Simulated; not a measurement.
# SiC (P6_3mc): H_C, q = +1, part 2 of 2

Aim: the structure, spin and electronic states of H_C in SiC (P6_3mc) with charge +1. The model is a cell of 108 host atoms with 1 C taken out and 1 H put in.

Plane-wave PAW DFT, r2SCAN and HSE06; relaxation and single points of a defect supercell at fixed charge in a uniform background.

So far: The starting structure; Relaxation, r2SCAN.

In doubt: a hybrid run on one k-point, which bears on gaps, levels and energies.

## 3. Geometry, HSE06

Level of this step: plane-wave PAW DFT, HSE06; relaxation of all atoms of a supercell at fixed charge in a uniform background; PAW set soft_1.

A change of functional changes the forces, most of all where a carrier localises, so the structure is relaxed again under HSE06.

qp1.hrelax/input.yaml reads:

```yaml
crystal:
  checkpoint: "../qp1.relax.run"
  host: checkpoint
total_charge: 1
basis:
  ecutwfc: 420
  xc_grid: 2
hamiltonian:
  xc: hse06
  pseudopotentials: { kind: paw, paw: { folder: soft_1 } }
kpoints:
  mp_grid: { grid: [1, 1, 1], shift: [0.25, 0.25, 0.25] }
scf:
  occupations: { method: fixed }
  max_iter: 60
output:
  forces: true
  charged_corrections:
    epsilon: [7.09, 7.09, 7.35]
    static_epsilon: [10.43, 10.43, 10.95]
    defect_position: [0.555556, 0.444444, 0.541529]
relax:
  f_tol: 0.03
  max_steps: 40
  escape_saddle: false
checkpoint:
  write: "../qp1.hrelax.run"
  compress: false
  write_wavefunctions: true
  write_every: 100000
```

Run with:

```console
> dft run input.yaml --threads 8 --pin off --max-ram 18841MiB --backend cpu --events-out ev --progress --plain --runs-dir out
```

Numbers of over 12 decimals in the logs are rounded to 6 here.

Log:

```text
[...]
Warning: kpoints.mp_grid.shift: disabling space-group detection — at a shift other than 0 and half a step a hybrid functional's run that is held to the crystal's symmetry can end above its lowest state, and by default nothing tells of it, so the full k-mesh [...]
crystal.checkpoint: the structure is that of <dir>, a `relax` run, at its step 14: its result, under r2scan at a charge of 1 e; 108 atoms read, 0 with a starting moment; this deck's functional is hse06; no density is read with it (checkpoint.read); [...]
exact exchange: scf.exx.singularity resolves to wigner_seitz, which cuts the screened interaction at the faces of the exchange supercell's Wigner-Seitz cell, so that each pair interacts once, at the shortest of its separations (the periodic images that this [...]
[...]
davidson cushion auto → on  (no smearing: the cushion is to keep the highest requested band from converging to the state above it; pin scf.eigensolver.cushion to override)
Crystal: 108 atoms, lattice volume = 1116.095 Å³
Basis set: ecut = 420 eV, 21747 PW (Γ), exchange–correlation on 128×128×216 points (8 copies of the dense FFT grid, shifted against one another)
Bands: 322, of which v1, the nominal top of the filled ones, is band 214 counted from 1 (213 counted from 0)
Symmetry: 1 space group operations
k-points: 1
[...]
SCF iter   1: F=—  HF=-47762.216981 eV  |F-HF|=—  |Δ(HF+E_count)|=         —  Δρ=1.38e-1  dr2=2.62e2  ethr=1.00e-1  ⟨swp⟩=5.0  Hψ=1273  notcnv=0
[...]
SCF iter  14: F=-47682.322986 eV  HF=-47682.322986 eV  |F-HF|=2.95e-8  |Δ(HF+E_count)|=   5.95e-8  Δρ=1.72e-6  dr2=5.15e-8  ethr=1.42e-10  ⟨swp⟩=4.0  Hψ=882  notcnv=0
SCF 1 converged in 14 iterations: F = -47682.322986 eV  dr2 = 5.15e-8
[...]
Exchange kernel: α = 0.2500, screened, ω = 0.2079 Å⁻¹, Wigner–Seitz truncation, v(0) = 889.3180 eV·Å³, q-mesh 1×1×1, nearest image of the exchange supercell L = 9.24 Å, pair-density grid 40×40×72, without the augmentation charges, whose exchange is taken in [...]
Frozen-core exchange: fock
[...]
SCF iter   9: F=-47716.531295 eV  HF=-47716.531295 eV  |F-HF|=4.04e-7  |Δ(HF+E_count)|=   1.75e-5  Δρ=1.63e-5  dr2=1.18e-5  ethr=2.20e-8  ⟨swp⟩=5.0  Hψ=795  notcnv=0
SCF 2 stopped early in 9 iterations: F = -47716.531295 eV  dr2 = 1.18e-5
  Residual-converged pass: ⟨swp⟩=4.0  Hψ=877  notcnv=0  max |occ|·‖R‖ = 4.6e-6 eV (tolerance 6.7e-6 eV)  dr2=1.18e-5  dr2_onsite=1.19e-7  max |Δocc| = 0.0e0
hybrid outer 1: dexx = +1.445e-1 eV, tail = 4.70e-5 eV
SCF iter   1: F=—  HF=-47716.530509 eV  |F-HF|=—  |Δ(HF+E_count)|=         —  Δρ=1.73e-5  dr2=3.81e-6  ethr=5.49e-8  ⟨swp⟩=8.0  Hψ=829  notcnv=0
[...]
SCF iter   3: F=-47716.530508 eV  HF=-47716.530508 eV  |F-HF|=2.18e-9  |Δ(HF+E_count)|=   6.71e-8  Δρ=2.30e-6  dr2=7.37e-8  ethr=8.15e-11  ⟨swp⟩=3.0  Hψ=829  notcnv=0
SCF 3 converged in 3 iterations: F = -47716.530508 eV  dr2 = 7.37e-8
[...]
hybrid outer 2: dexx = +4.295e-7 eV, tail = 1.52e-7 eV, Δε = 6.12e-4 eV (about 4.59e-5 eV left of the loop's levels), ΔF = 1.14e-3 eV/Å (tail 4.15e-4)
relax step   1: F+E_penalty+E_count = -47716.53050886 eV  Δ(F+E_penalty+E_count) = +0.000e0 eV  max|allowed force component| = 1.338e-1 eV/Å  Δτ_max = 0.0000 Å  (26 SCF iters, accepted)
[...]
relax step   2: F+E_penalty+E_count = -47716.53167067 eV  Δ(F+E_penalty+E_count) = -1.162e-3 eV  max|allowed force component| = 5.854e-2 eV/Å  Δτ_max = 0.0088 Å  (12 SCF iters, dr2 threshold 1.12e-6 eV, accepted)
[...]
relax step   3: F+E_penalty+E_count = -47716.53218532 eV  Δ(F+E_penalty+E_count) = -5.147e-4 eV  max|allowed force component| = 1.469e-2 eV/Å  Δτ_max = 0.0074 Å  (13 SCF iters, accepted)
hybrid SCF converged: 2 outer / 13 inner (+0 warm-up), last move |dexx| = 3.33e-9 eV, tail = 1.65e-8 eV
Stability not checked: this state was not tested for a lower state beside it, because the functional holds exact exchange (a hybrid, or Hartree-Fock), whose exchange loop this test does not read (fock_operator; see scf.lower_state_search)
Free energy (F): -47716.532185 eV
[...]
Internal energy: -47716.532185 eV  (E = F + TS)
E sigma→0 (E₀):  -47716.532185 eV
Fermi energy:    9.080955 eV
[...]
--- Forces (eV/Å), atoms counted from 1 ---
  atom   1  Si    -0.00063099    -0.00028261    -0.00392068
  atom   2  Si     0.00105897    -0.00215512    -0.00004029
  [... 44 atoms left out ...]
  atom  47  C     -0.00560613    -0.01323355     0.00924373
  [... 3 atoms left out ...]
  atom  51  Si    -0.00252400    -0.00439348     0.01055078
  [... 1 atom left out ...]
  atom  53  Si     0.00119010    -0.00113059     0.00897559
  [... 2 atoms left out ...]
  atom  56  C     -0.00456980    -0.00290127    -0.00560070
  atom  57  C      0.00993849    -0.00925455    -0.00368732
  [... 1 atom left out ...]
  atom  59  H     -0.00397391    -0.00018920    -0.00521778
  [... 11 atoms left out ...]
  atom  71  C     -0.01469229    -0.00122463     0.00969195
  [... 17 atoms left out ...]
  atom  89  Si    -0.00035792     0.01321164    -0.00743533
  [... 3 atoms left out ...]
  atom  93  C     -0.01147198    -0.00675195    -0.00818652
  [... 7 atoms left out ...]
  atom 101  Si     0.01074822    -0.00449619    -0.01078262
  [... 7 atoms left out ...]
  max |Σ_I F_I| component: 3.62e-5 eV/Å
[...]
--- Band table (eV) ---
[...]
guard bands above this table: 30 of the run's 322 bands. The solve was not asked for them (output.publish_guard_bands: true or output.eigenvalues: true publishes all)
--- Relaxed structure (3 steps of the walk, 3 accepted, 0 SCFs on fresh bases) ---
  F+E_penalty+E_count = -47716.53218532 eV   max|allowed force component| = 1.469e-2 eV/Å
  atoms:
    - { symbol: Si, position: [0.111299, 0.221395, 0.832998] }
    - { symbol: Si, position: [0.224604, 0.111981, 0.332964] }
    [... 44 atoms left out ...]
    - { symbol: C, position: [0.557917, 0.122617, 0.540690] }
    [... 3 atoms left out ...]
    - { symbol: Si, position: [0.546712, 0.438898, 0.676211] }
    [... 1 atom left out ...]
    - { symbol: Si, position: [0.307720, 0.319747, 0.501803] }
    [... 2 atoms left out ...]
    - { symbol: C, position: [0.338184, 0.336077, 0.378169] }
    - { symbol: C, position: [0.442141, 0.555600, 0.707977] }
    [... 1 atom left out ...]
    - { symbol: H, position: [0.450040, 0.383753, 0.573855] }
    [... 11 atoms left out ...]
    - { symbol: C, position: [0.558431, 0.771213, 0.540666] }
    [... 17 atoms left out ...]
    - { symbol: Si, position: [0.680608, 0.351442, 0.495624] }
    [... 3 atoms left out ...]
    - { symbol: C, position: [0.773680, 0.552805, 0.704690] }
    [... 7 atoms left out ...]
    - { symbol: Si, position: [0.679411, 0.662735, 0.495777] }
    [... 7 atoms left out ...]
```

The job ended after 7.5 min (8 threads of Arm Neoverse V2, shared host; peak memory 3.4 GiB).

Step by step:

```
step  energy less that of the first step (eV)  largest force component (eV/Å)
   1                                   0.0000                          0.1338
   2                                  -0.0012                          0.0585
   3                                  -0.0017                          0.0147
```

The atoms that moved most (Å):

```
 atom      dx      dy      dz  length
 Si51  -0.003  -0.001   0.015   0.016
  H59   0.007   0.000   0.000   0.007
 Si89  -0.003   0.005  -0.002   0.007
Si101   0.004  -0.005  -0.002   0.007
  C71   0.004  -0.004  -0.001   0.006
  C47  -0.001   0.005  -0.001   0.005
```

The largest force component ends at 0.0147 eV/Å, within the tolerance of 0.03 eV/Å. The energy fell by 0.00 eV.

Neighbours of H59 at the end:

```
 atom  distance (Å)
 Si53         1.576
 Si51         1.730
  C11         2.450
  C23         2.523
  C45         2.527
 Si89         2.580
  C57         2.597
Si101         2.657
```

## 4. Single point on the relaxed structure

This run also reports how far each state near the gap is spread.

qp1.hybq/input.yaml reads:

```yaml
crystal:
  checkpoint: "../qp1.hrelax.run"
  host: checkpoint
total_charge: 1
basis:
  ecutwfc: 420
  xc_grid: 2
hamiltonian:
  xc: hse06
  pseudopotentials: { kind: paw, paw: { folder: soft_1 } }
kpoints:
  mp_grid: { grid: [1, 1, 1], shift: [0.25, 0.25, 0.25] }
scf:
  occupations: { method: fermi_dirac, width: 0.01 }
  max_iter: 60
output:
  forces: true
  charged_corrections:
    epsilon: [7.09, 7.09, 7.35]
    static_epsilon: [10.43, 10.43, 10.95]
    defect_position: [0.555556, 0.444444, 0.541529]
  eigenvalues: true
  eigenstates: { localisation: true }
  populations: true
checkpoint:
  read: "../qp1.hrelax.run"
  write: "../qp1.hybq.run"
  compress: false
  write_wavefunctions: false
  write_every: 100000
```

Log:

```text
[...]
Warning: checkpoint.read: where the exact-exchange loop starts from the saved orbitals it accepts no state on its first cycle, because this run fills its levels by another recipe than the state's run did (scf.occupations, or the total moment that [...]
[...]
Crystal: 108 atoms, lattice volume = 1116.095 Å³
Basis set: ecut = 420 eV, 21747 PW (Γ), exchange–correlation on 128×128×216 points (8 copies of the dense FFT grid, shifted against one another)
Bands: 322, of which v1, the nominal top of the filled ones, is band 214 counted from 1 (213 counted from 0)
Symmetry: 1 space group operations
k-points: 1
[...]
Stability of the state it starts from, as read at its close in the unpolarized treatment: not read, because the functional holds exact exchange (a hybrid, or Hartree-Fock), whose exchange loop this test does not read (fock_operator)
[...]
Frozen-core exchange: fock
[...]
[... 17 atoms left out ...]
  atom  89  Si    -0.00037246     0.01322082    -0.00744029
  [... 3 atoms left out ...]
  atom  93  C     -0.01143352    -0.00673588    -0.00818062
  [... 7 atoms left out ...]
  atom 101  Si     0.01074682    -0.00450937    -0.01078967
  [... 7 atoms left out ...]
  max |Σ_I F_I| component: 3.28e-5 eV/Å
[...]
F Makov-Payne    = n/a  (the rows are of the electrons' constant alone; dft place-levels tells what screens the charge)
[...]
--- Band table (eV) ---
[...]
--- Löwdin populations: 108 sites ---
  site symbol       q [e]
     0     Si      2.9521
     1     Si      2.9574
[...]
46      C      4.9029
[...]
50     Si      2.9719
  [... 1 atom left out ...]
    52     Si      2.9957
[...]
55      C      4.9323
    56      C      4.9362
  [... 1 atom left out ...]
    58      H      1.1529
[...]
70      C      4.8991
  [... 17 atoms left out ...]
    88     Si      3.2527
  [... 3 atoms left out ...]
    92      C      4.9232
  [... 7 atoms left out ...]
   100     Si      3.3020
  [... 7 atoms left out ...]
  spilling = 0.009991 (of n_electrons = 428.000000)
[key lines of the parts left out:]
Free energy (F): -47716.532185 eV
Fermi energy:    10.267513 eV
```

It took 2.4 min on 8 threads; peak memory 3.8 GiB; 19 min of CPU time.

States next to the filling edge at the first k-point, on the run's own zero (eigenstates.tsv). The participation number counts the atoms that a state is spread over, of 108; bands count from 0.

```
spin  band  energy (eV)  occupation  participation  largest share on  share
both   208        8.102        2.00           72.5               C58   0.03
both   209        8.238        2.00           75.3              C106   0.03
both   210        8.308        2.00           64.6               C24   0.04
both   211        8.359        2.00           63.9               C72   0.04
both   212        8.485        2.00           75.6               C34   0.02
both   213        9.081        2.00           13.4             Si101   0.18
both   214       11.454        0.00           13.8              Si51   0.17
both   215       11.862        0.00           16.9              Si89   0.15
both   216       12.285        0.00           84.2              Si51   0.03
both   217       12.396        0.00           88.1              Si89   0.03
both   218       12.590        0.00           88.6              Si16   0.02
```

Under HSE06 at one point at (¼, ¼, ¼), the highest filled state is spread over 13 of 108 atoms, and the lowest empty one, 2.37 eV above it, is spread over 14 of 108 atoms.

Löwdin populations of the atoms near the centre, and their excess over far atoms of the same element, which can also hold differences between inequivalent host sites (the log counts sites from 0):

```
 atom  distance from the centre (Å)  electrons  excess
  H59                          0.98      1.153       -
Si101                          1.88      3.302   0.341
 Si89                          1.88      3.253   0.292
 Si51                          2.04      2.972   0.011
 Si53                          2.07      2.996   0.035
  C47                          2.98      4.903  -0.045
  C71                          3.00      4.899  -0.049
  C56                          3.02      4.932  -0.016
```

## 5. What came out

| Property | Result |
| --- | --- |
| charge | +1 |
| total moment | none, the run has no spin polarisation |
| energy gained in the first finished relaxation of this state as set up | 4.89 eV, from the randomly displaced start |
| largest displacement from the ideal sites (HSE06) | 0.99 Å, counted against the far atoms |
| neighbours of H59 (HSE06) | Si 1.58, Si 1.73, C 2.45, C 2.52, C 2.53, Si 2.58, C 2.60 Å |
| move of H59 off its site | 0.99 Å |
| highest filled state at the first k-point | spread over 13 of 108 atoms |
| lowest empty state at the first k-point | 2.37 eV above it, spread over 14 of 108 atoms |

At charge +1 the cell relaxes by 4.89 eV from its start (a figure that depends in part on that start) in its first finished relaxation; after the last one (HSE06) atoms stand up to 0.99 Å from the ideal sites; at the first k-point the highest filled state is spread over 13 of 108 atoms and the lowest empty one lies 2.37 eV above it. The energy fell by 4.888 eV from the randomly displaced start; against the sites as typed, H59 ends farthest off, by 0.99 Å, once the mean shift is taken out. H59 ends 0.98 Å from where it was put, so the defect's name tells the start alone. Under HSE06, from the first step to the last the energy fell by 0.002 eV, and the largest move was 0.016 Å (Si51). What this leaves open: one k-point off the zone centre stands for the whole zone.

[Logs are printed without paths, hosts, clocks, repeated set-up lines and the standing remarks that a program may print on its own settings, such as how far it seeks lower states.]

[Hosts, paths, dates, database ids (printed as entryN), source tags and the programs' standing remarks are cut or masked in the printed files.]

[A defect's name tells the site on which it was built; relaxed atoms can leave that site.]

[For some hosts the program warned that the k-mesh of the response run may be too coarse for force constants and the static dielectric constant; such warnings are not shown here.]
